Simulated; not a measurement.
# A single-molecule junction: 1,4-phenylene with thiolate ends, between Au (111) faces with pyramids

Aim: how well does this molecule conduct, and through which levels?

The experiment to be reproduced. STM junctions of 1,4-benzenedithiol between gold under a temperature difference gave a thermopower of +8.7 μV/K at room temperature (Reddy et al., Science (2007), as cited in arXiv:1509.02817). A mean conductance of 0.011 G0 was reported over several thousand break junctions of 1,4-benzenedithiol on gold, and other work gave 0.011 to 0.015 G0 (as cited in arXiv:0907.4674).

Method: DFT PBE, plane waves, PAW; relaxation of a junction, electrodes held but for their tips, in the first sound run; inputs show where later runs differ.

## 1. Set-up

The cell holds 74 atoms: 62 Au, 2 S, 6 C and 4 H. Its edges and angles: a = 8.825 Å, b = 8.825 Å, c = 29.611 Å, α = 90.0°, β = 90.0°, γ = 60.0°. Electrodes: Au (111) 3x3 face with a four-atom pyramid; the apex atoms were set 8.332 Å apart; the free molecule is Sc1ccc(S)cc1. Regions: lower lead, 31 atoms (31 Au); bridge, 12 atoms (2 S, 6 C and 4 H); upper lead, 31 atoms (31 Au). The structure is stacked along c, and the current runs across the ab planes.

## 2. Relaxing the junction

The bridge and the electrodes' tips relax, while 54 atoms stay at the lead's spacing, so that the ends still repeat as a lead.

input.yaml

```yaml
crystal:
  lattice:
    - [8.8246926292, 0.0, 0.0]
    - [4.4123463146, 7.6424079975, 0.0]
    - [0.0, 0.0, 29.6112781909]
  atoms:
    - { symbol: Au, position: [0.722222222, 0.722222222, 0.0] }
    - { symbol: Au, position: [0.722222222, 0.055555556, 0.0] }
    - { symbol: Au, position: [0.722222222, 0.388888889, 0.0] }
    - { symbol: Au, position: [0.055555556, 0.722222222, 0.0] }
    - { symbol: Au, position: [0.055555556, 0.055555556, 0.0] }
    - { symbol: Au, position: [0.055555556, 0.388888889, 0.0] }
    - { symbol: Au, position: [0.388888889, 0.722222222, 0.0] }
    - { symbol: Au, position: [0.388888889, 0.055555556, 0.0] }
    - { symbol: Au, position: [0.388888889, 0.388888889, 0.0] }
    - { symbol: Au, position: [0.833333333, 0.833333333, 0.081110214] }
    - { symbol: Au, position: [0.833333333, 0.166666667, 0.081110214] }
    - { symbol: Au, position: [0.833333333, 0.5, 0.081110214] }
    - { symbol: Au, position: [0.166666667, 0.833333333, 0.081110214] }
    - { symbol: Au, position: [0.166666667, 0.166666667, 0.081110214] }
    - { symbol: Au, position: [0.166666667, 0.5, 0.081110214] }
    - { symbol: Au, position: [0.5, 0.833333333, 0.081110214] }
    - { symbol: Au, position: [0.5, 0.166666667, 0.081110214] }
    - { symbol: Au, position: [0.5, 0.5, 0.081110214] }
    - { symbol: Au, position: [0.944444444, 0.944444444, 0.162220429] }
    - { symbol: Au, position: [0.944444444, 0.277777778, 0.162220429] }
    - { symbol: Au, position: [0.944444444, 0.611111111, 0.162220429] }
    - { symbol: Au, position: [0.277777778, 0.944444444, 0.162220429] }
    - { symbol: Au, position: [0.277777778, 0.277777778, 0.162220429] }
    - { symbol: Au, position: [0.277777778, 0.611111111, 0.162220429] }
    - { symbol: Au, position: [0.611111111, 0.944444444, 0.162220429] }
    - { symbol: Au, position: [0.611111111, 0.277777778, 0.162220429] }
    - { symbol: Au, position: [0.611111111, 0.611111111, 0.162220429] }
    - { symbol: Au, position: [0.388888889, 0.388888889, 0.243330643] }
    - { symbol: Au, position: [0.722222222, 0.388888889, 0.243330643] }
    - { symbol: Au, position: [0.388888889, 0.722222222, 0.243330643] }
    - { symbol: Au, position: [0.5, 0.5, 0.318763142] }
    - { symbol: S, position: [0.380132975, 0.389228197, 0.369980961] }
    - { symbol: C, position: [0.44754037, 0.451761059, 0.419797638] }
    - { symbol: C, position: [0.608873903, 0.445239442, 0.421635589] }
    - { symbol: C, position: [0.660821576, 0.493851898, 0.461099892] }
    - { symbol: C, position: [0.55245733, 0.548241111, 0.499092145] }
    - { symbol: C, position: [0.391123817, 0.554762667, 0.497254201] }
    - { symbol: C, position: [0.339176196, 0.506150132, 0.457789904] }
    - { symbol: S, position: [0.619864737, 0.6107741, 0.548908809] }
    - { symbol: H, position: [0.696055352, 0.402073405, 0.392624872] }
    - { symbol: H, position: [0.786712601, 0.488358851, 0.461885648] }
    - { symbol: H, position: [0.303942232, 0.597928788, 0.52626493] }
    - { symbol: H, position: [0.213285322, 0.511642849, 0.457004184] }
    - { symbol: Au, position: [0.5, 0.5, 0.600126643] }
    - { symbol: Au, position: [0.611111111, 0.611111111, 0.675559143] }
    - { symbol: Au, position: [0.277777778, 0.611111111, 0.675559143] }
    - { symbol: Au, position: [0.611111111, 0.277777778, 0.675559143] }
    - { symbol: Au, position: [0.388888889, 0.388888889, 0.756669357] }
    - { symbol: Au, position: [0.388888889, 0.722222222, 0.756669357] }
    - { symbol: Au, position: [0.388888889, 0.055555556, 0.756669357] }
    - { symbol: Au, position: [0.722222222, 0.388888889, 0.756669357] }
    - { symbol: Au, position: [0.722222222, 0.722222222, 0.756669357] }
    - { symbol: Au, position: [0.722222222, 0.055555556, 0.756669357] }
    - { symbol: Au, position: [0.055555556, 0.388888889, 0.756669357] }
    - { symbol: Au, position: [0.055555556, 0.722222222, 0.756669357] }
    - { symbol: Au, position: [0.055555556, 0.055555556, 0.756669357] }
    - { symbol: Au, position: [0.5, 0.5, 0.837779571] }
    - { symbol: Au, position: [0.5, 0.833333333, 0.837779571] }
    - { symbol: Au, position: [0.5, 0.166666667, 0.837779571] }
    - { symbol: Au, position: [0.833333333, 0.5, 0.837779571] }
    - { symbol: Au, position: [0.833333333, 0.833333333, 0.837779571] }
    - { symbol: Au, position: [0.833333333, 0.166666667, 0.837779571] }
    - { symbol: Au, position: [0.166666667, 0.5, 0.837779571] }
    - { symbol: Au, position: [0.166666667, 0.833333333, 0.837779571] }
    - { symbol: Au, position: [0.166666667, 0.166666667, 0.837779571] }
    - { symbol: Au, position: [0.611111111, 0.611111111, 0.918889786] }
    - { symbol: Au, position: [0.611111111, 0.944444444, 0.918889786] }
    - { symbol: Au, position: [0.611111111, 0.277777778, 0.918889786] }
    - { symbol: Au, position: [0.944444444, 0.611111111, 0.918889786] }
    - { symbol: Au, position: [0.944444444, 0.944444444, 0.918889786] }
    - { symbol: Au, position: [0.944444444, 0.277777778, 0.918889786] }
    - { symbol: Au, position: [0.277777778, 0.611111111, 0.918889786] }
    - { symbol: Au, position: [0.277777778, 0.944444444, 0.918889786] }
    - { symbol: Au, position: [0.277777778, 0.277777778, 0.918889786] }
kpoints:
  mp_grid: { grid: [2, 2, 1] }
scf:
  occupations: { method: fermi_dirac, width: 0.1 }
hamiltonian:
  xc: pbe
relax:
  constraints:
    - { sites: [0, 1, 2, 3, 4, 5, 6, 7, 8, 9, 10, 11, 12, 13, 14, 15, 16, 17, 18, 19, 20, 21, 22, 23, 24, 25, 26, 47, 48, 49, 50, 51, 52, 53, 54, 55, 56, 57, 58, 59, 60, 61, 62, 63, 64, 65, 66, 67, 68, 69, 70, 71, 72, 73] }
  f_tol: 0.05
  max_steps: 35
```

On the command line:

```sh
$ dft run input.yaml --threads 16 --pin off --max-ram 32768MiB --backend cpu --events-out ev --progress --plain --runs-dir out
```

Numbers of over 12 decimals in the logs are rounded to 6 here.

The program printed:

```text
Warning: the atoms were moved onto the symmetric positions of the space group found under crystal.symmetry.tolerance 1.0e-5 (fractional; no operation is sought that the atoms, as they stand in a round, miss by more than twice it, and no atom is moved by as much as it), and the run uses the moved positions. Before a round's move an operation carried an atom to 1.73e-5 Å from where it should land, the largest such dist [...]
Engine: dft, aarch64-unknown-linux-gnu
Pseudopotentials: kind: paw
Pseudopotential: Au, paw, valence charge 19, recommended cutoff 420 eV (normal), Au.paw
Pseudopotential: S, paw, valence charge 6, recommended cutoff 420 eV (normal), S.paw
Pseudopotential: C, paw, valence charge 4, recommended cutoff 420 eV (normal), C.paw
Pseudopotential: H, paw, valence charge 1, recommended cutoff 420 eV (normal), H.paw
Functional definition: PBE
  parameter kappa = 0.804
  parameter beta = 0.066725
  exchange = pbe_x(kappa = kappa, mu = beta*pi^2/3)
  correlation = pbe_c(beta = beta)
Crystal: 74 atoms, lattice volume = 1997.041 Å³
Basis set: ecut = 420 eV, 39081 PW (Γ), exchange–correlation on 120×120×400 points (8 copies of the dense FFT grid, shifted against one another)
Bands: 731, of which v1, the nominal top of the filled ones, is band 609 counted from 1 (608 counted from 0)
Symmetry: 2 space group operations
Space group: P-1 (ITA 2), of the structure as read, at distance tolerance 1.3e-4 Å
k-points: 4
Non-local potential: Au, projectors of the file, l = 0: 3, l = 1: 2, l = 2: 2, l = 3: 1
Non-local potential: S, projectors of the file, l = 0: 2, l = 1: 2, l = 2: 2
Non-local potential: C, projectors of the file, l = 0: 2, l = 1: 2, l = 2: 1
Non-local potential: H, projectors of the file, l = 0: 2, l = 1: 1
PAW form: soft (Blöchl's): semilocal exchange-correlation on the pseudo side does not see the compensation charge
PAW one-centre angular grid: Au, 590 points (default); XC on 64 Gauss nodes
PAW one-centre angular grid: S, 110 points (default); XC on 64 Gauss nodes
PAW one-centre angular grid: C, 110 points (default); XC on 64 Gauss nodes
PAW one-centre angular grid: H, 110 points (default); XC on 64 Gauss nodes
Initial density: superposition of atomic densities (neutral atoms: chi_scale 0, normalization atom), corrected by the library's trained network
Initial wavefunctions: pseudopotential atomic-orbital guess
Functional: x = pbe(κ = 0.804, μ = 0.219515), c = pbe(β = 0.066725)
SCF iter   1: F=—  HF=-818619.988425 eV  |F-HF|=—  |Δ(HF+E_count)|=         —  Δρ=4.54e-3  dr2=1.51e1  ethr=1.77e-3  ⟨swp⟩=6.0  Hψ=10945  notcnv=0  defer=207
preconditioner: auto → LDOS  [metal: Δε(μ)=0.006 eV  Ē_g=8.844 eV  σ=0.100 eV  W_gap=0.02  n_scr=538 (ndim 8)  ℏωp=22.3 eV  f_vac=0.351  D(μ)=36.23/eV (n_scr^D=214)  β→1.0]
SCF iter   2: F=—  HF=-818619.835828 eV  |F-HF|=—  |Δ(HF+E_count)|=   1.53e-1  Δρ=5.89e-3  dr2=7.20e0  ethr=1.24e-3  ⟨swp⟩=2.0  Hψ=3386  notcnv=0  defer=334
SCF iter   3: F=—  HF=-818619.538430 eV  |F-HF|=—  |Δ(HF+E_count)|=   2.97e-1  Δρ=9.04e-4  dr2=1.35e-1  ethr=5.92e-4  ⟨swp⟩=1.5  Hψ=3371  notcnv=0  defer=322
SCF iter   4: F=—  HF=-818619.535719 eV  |F-HF|=—  |Δ(HF+E_count)|=   2.71e-3  Δρ=6.07e-4  dr2=3.59e-2  ethr=1.11e-5  ⟨swp⟩=2.0  Hψ=3965  notcnv=0  defer=322
SCF iter   5: F=—  HF=-818619.533330 eV  |F-HF|=—  |Δ(HF+E_count)|=   2.39e-3  Δρ=2.94e-4  dr2=1.63e-2  ethr=2.95e-6  ⟨swp⟩=2.0  Hψ=3331  notcnv=0  defer=322
SCF iter   6: F=—  HF=-818619.532456 eV  |F-HF|=—  |Δ(HF+E_count)|=   8.74e-4  Δρ=7.75e-5  dr2=5.52e-4  ethr=1.34e-6  ⟨swp⟩=2.0  Hψ=3989  notcnv=0  defer=322
SCF iter   7: F=—  HF=-818619.532397 eV  |F-HF|=—  |Δ(HF+E_count)|=   5.92e-5  Δρ=3.78e-5  dr2=1.50e-4  ethr=4.53e-8  ⟨swp⟩=2.0  Hψ=4041  notcnv=0  defer=322
SCF iter   8: F=-818619.532359 eV  HF=-818619.532389 eV  |F-HF|=3.00e-5  |Δ(HF+E_count)|=   7.70e-6  Δρ=1.95e-5  dr2=3.26e-5  ethr=5.13e-9  ⟨swp⟩=2.8  Hψ=9462  notcnv=0
SCF 1 converged in 8 iterations: F = -818619.532359 eV  dr2 = 3.26e-5
  greatest PAW one-centre occupation: 1.000 electrons in one spin orbital (limit 2), on the Au atom at site 51 (counted from 0), in its partial waves of l = 0
relax step   1: F+E_penalty+E_count = -818619.53235932 eV  Δ(F+E_penalty+E_count) = +0.000e0 eV  max|allowed force component| = 1.186e0 eV/Å  Δτ_max = 0.0000 Å  (8 SCF iters, dr2 threshold 6.25e-5 eV, accepted)
[... from here on, the SCF cycles and remarks between the steps are left out ...]
relax step   2: F+E_penalty+E_count = -818620.33497623 eV  Δ(F+E_penalty+E_count) = -8.026e-1 eV  max|allowed force component| = 7.177e-1 eV/Å  Δτ_max = 0.1999 Å  (6 SCF iters, dr2 threshold 8.80e-5 eV, accepted)
relax step   3: F+E_penalty+E_count = -818620.55791141 eV  Δ(F+E_penalty+E_count) = -2.229e-1 eV  max|allowed force component| = 3.153e-1 eV/Å  Δτ_max = 0.1951 Å  (6 SCF iters, dr2 threshold 3.22e-5 eV, accepted)
relax step   4: F+E_penalty+E_count = -818620.59435014 eV  Δ(F+E_penalty+E_count) = -3.644e-2 eV  max|allowed force component| = 1.905e-1 eV/Å  Δτ_max = 0.0845 Å  (5 SCF iters, dr2 threshold 1.92e-5 eV, accepted)
[...]
relax step  17: F+E_penalty+E_count = -818620.62558700 eV  Δ(F+E_penalty+E_count) = -1.931e-3 eV  max|allowed force component| = 4.292e-2 eV/Å  Δτ_max = 0.1125 Å  (9 SCF iters, accepted)
SCF converged after 9 iterations
Free energy (F): -818620.625587 eV
Harris-Foulkes:  -818620.625587 eV  (|F-HF|=4.42e-9)
Internal energy: -818619.572837 eV  (E = F + TS)
E sigma→0 (E₀):  -818620.099212 eV
Entropy (-TS):   -1.052750 eV (-14.226 meV/atom)
Fermi energy:    9.021546 eV
--- Per-component energies (eV) ---
  E_band       = -26026.534959
  E_kinetic    = 38262.032846
  E_local      = -1595201.794086  (includes V_loc(G=0)·N_el)
  E_nonlocal   = 4841.020297
  E_hartree    = 783071.356309
  E_xc         = -14614.069177
  E_vxc        = -17584.352071  (∫ρ·V_xc dr)
  E_paw        = -603622.997528  (= ΣΔE_a)
  E_vpaw       = -22486.227382  (= ΣTr[D̂ρ^β])
  E_aug_tail   = 0.081207  (compensation charges beyond the density's cutoff)
  E_ewald      = 568644.797295
  E_smearing   = -1.052750  (= −TS)
  E_closure    = -0.000000  (closes the sum)
  Σ components = -818620.625587   (vs F -818620.625587, Δ=0.00e0)
--- Forces (eV/Å), atoms counted from 1 ---
  atom   1  Au     0.02246683     0.00982467     0.01168775
  atom   2  Au     0.00426825    -0.02039404     0.02202541
  atom   3  Au     0.01331318    -0.01607289     0.04443308
  atom   4  Au    -0.01739713     0.01171214     0.02604162
  atom   5  Au     0.00507944     0.00414744     0.04131904
  atom   6  Au    -0.00122732    -0.00911569     0.02768760
  atom   7  Au    -0.01048826     0.01741310     0.04443289
  atom   8  Au    -0.01041474     0.00588610     0.01940148
  atom   9  Au    -0.01657730    -0.00581896     0.04819033
  atom  10  Au    -0.01335156    -0.00275719    -0.11020645
  atom  11  Au    -0.05596114     0.04686735    -0.14496963
  atom  12  Au    -0.05124914     0.02855875    -0.14826860
  atom  13  Au     0.01781845    -0.06312677    -0.15957575
  atom  14  Au     0.03482469     0.00520268     0.06231401
  atom  15  Au     0.04545694     0.01701972    -0.19158173
  atom  16  Au    -0.00071864    -0.04915039    -0.16745573
  atom  17  Au     0.04011924     0.02574451    -0.19639332
  atom  18  Au    -0.00086951    -0.00158624    -0.25434210
  atom  19  Au    -0.05158879    -0.02622052     0.00999051
  atom  20  Au     0.09928036    -0.07497831     0.32714623
  atom  21  Au    -0.00355322     0.06812008     0.00620947
  atom  22  Au    -0.03082469     0.27989572     0.19001465
  atom  23  Au    -0.41492602    -0.21871094     0.00714140
  atom  24  Au    -0.48678789     0.36543572    -0.11555919
[...]
atom  67  Au     0.01041474    -0.00588610    -0.01940148
  atom  68  Au     0.01048826    -0.01741310    -0.04443289
  atom  69  Au     0.00122732     0.00911569    -0.02768760
  atom  70  Au    -0.00507944    -0.00414744    -0.04131904
  atom  71  Au     0.01739713    -0.01171214    -0.02604162
  atom  72  Au    -0.01331318     0.01607289    -0.04443308
  atom  73  Au    -0.00426825     0.02039404    -0.02202541
  atom  74  Au    -0.02246683    -0.00982467    -0.01168775
  max |Σ_I F_I| component: 2.19e-16 eV/Å
--- Relaxed structure (17 steps of the walk, 17 accepted, 0 SCFs on fresh bases) ---
  F+E_penalty+E_count = -818620.62558700 eV   max|allowed force component| = 4.292e-2 eV/Å
  atoms:
    - { symbol: Au, position: [0.722222, 0.722222, 6.351351212043467e-10] }
    - { symbol: Au, position: [0.722222, 0.055556, 6.351351212043467e-10] }
    - { symbol: Au, position: [0.722222, 0.388888889, 6.351351212043467e-10] }
    - { symbol: Au, position: [0.055556, 0.722222, 6.351351212043467e-10] }
    - { symbol: Au, position: [0.055556, 0.055556, 6.351351212043467e-10] }
    - { symbol: Au, position: [0.055556, 0.388888889, 6.351351212043467e-10] }
    - { symbol: Au, position: [0.388889, 0.722222, 6.351351212043467e-10] }
    - { symbol: Au, position: [0.388889, 0.055556, 6.351351212043467e-10] }
    - { symbol: Au, position: [0.388889, 0.388888889, 6.351351212043467e-10] }
    - { symbol: Au, position: [0.833333, 0.833333, 0.081110] }
    - { symbol: Au, position: [0.833333, 0.166666667, 0.081110] }
    - { symbol: Au, position: [0.833333, 0.5, 0.081110] }
    - { symbol: Au, position: [0.166666667, 0.833333, 0.081110] }
    - { symbol: Au, position: [0.166666667, 0.166666667, 0.081110] }
    - { symbol: Au, position: [0.166666667, 0.5, 0.081110] }
    - { symbol: Au, position: [0.5, 0.833333, 0.081110] }
    - { symbol: Au, position: [0.500000, 0.166666667, 0.081110] }
    - { symbol: Au, position: [0.500000, 0.5, 0.081110] }
    - { symbol: Au, position: [0.944444, 0.944444, 0.162220] }
    - { symbol: Au, position: [0.944444, 0.277778, 0.162220] }
    - { symbol: Au, position: [0.944444, 0.611111, 0.162220] }
    - { symbol: Au, position: [0.277778, 0.944444, 0.162220] }
    - { symbol: Au, position: [0.277777778, 0.277778, 0.162220] }
    - { symbol: Au, position: [0.277777778, 0.611111, 0.162220] }
[...]
- { symbol: S, position: [0.330165, 0.477167, 0.368070] }
    - { symbol: C, position: [0.428558, 0.490315, 0.417643] }
    - { symbol: C, position: [0.574406, 0.515293, 0.419206] }
    - { symbol: C, position: [0.644481, 0.524770, 0.460121] }
    - { symbol: C, position: [0.571442, 0.509685, 0.501247] }
    - { symbol: C, position: [0.425594, 0.484707, 0.499684] }
    - { symbol: C, position: [0.355519, 0.475230, 0.458769] }
    - { symbol: S, position: [0.669835, 0.522833, 0.550820] }
    - { symbol: H, position: [0.631979, 0.526927, 0.387687] }
    - { symbol: H, position: [0.757101, 0.544216, 0.460930] }
    - { symbol: H, position: [0.368021, 0.473073, 0.531203] }
    - { symbol: H, position: [0.242899, 0.455784, 0.457960] }
[...]
- { symbol: Au, position: [0.611111, 0.944444, 0.918890] }
    - { symbol: Au, position: [0.611111, 0.277778, 0.918890] }
    - { symbol: Au, position: [0.944444, 0.611111, 0.918890] }
    - { symbol: Au, position: [0.944444, 0.944444, 0.918890] }
    - { symbol: Au, position: [0.944444, 0.277778, 0.918890] }
    - { symbol: Au, position: [0.277777778, 0.611111, 0.918890] }
    - { symbol: Au, position: [0.277778, 0.944444, 0.918890] }
    - { symbol: Au, position: [0.277777778, 0.277778, 0.918890] }
```

It took 19 min on 16 threads of Arm Neoverse N1, shared host; peak memory 19 GiB.

The steps of the relaxation:

```
step  energy less that of the first step (eV)  largest force component (eV/Å)
   1                                   0.0000                          1.1864
   2                                  -0.8026                          0.7177
   3                                  -1.0256                          0.3153
   4                                  -1.0620                          0.1905
   5                                  -1.0753                          0.0390
   6                                  -1.0753                          0.0392
   7                                  -1.0777                          0.0251
   8                                  -1.0806                          0.0543
   9                                  -1.0826                          0.0771
  10                                  -1.0846                          0.0867
  11                                  -1.0862                          0.0791
  12                                  -1.0872                          0.1142
  13                                  -1.0878                          0.1061
  14                                  -1.0897                          0.0744
  15                                  -1.0913                          0.0083
  16                                  -1.0913                          0.0083
  17                                  -1.0932                          0.0429
```

Forces are held to the 2 operations that the run works with; a distortion that breaks them can't arise in this run.

The atoms that moved most (Å):

```
atom      dx      dy      dz  length
 H42   0.015  -0.954   0.146   0.965
 H40  -0.015   0.954  -0.146   0.965
 S39   0.053  -0.672   0.057   0.677
 S32  -0.053   0.672  -0.057   0.677
 C37  -0.005  -0.535   0.072   0.540
 C34   0.005   0.535  -0.072   0.540
 H43   0.015  -0.427   0.028   0.428
 H41  -0.015   0.427  -0.028   0.428
```

Numbers from this step:

```
energy at zero smearing : -818620.0992 eV
```

The largest force component on a free atom ends at 0.043 eV/Å, under the limit of 0.05. The apex atoms end 9.02 Å apart, and their nearest bridge atoms lie at 2.30 Å (Au–S) and 2.30 Å (Au–S).

(Continued in part 2 of 3.)

[Logs are printed without paths, hosts, clocks, repeated set-up lines and the standing remarks that a program may print on its own settings, such as how far it seeks lower states.]

[Hosts, paths, dates, database ids (printed as entryN), source tags and the programs' standing remarks are cut or masked in the printed files.]
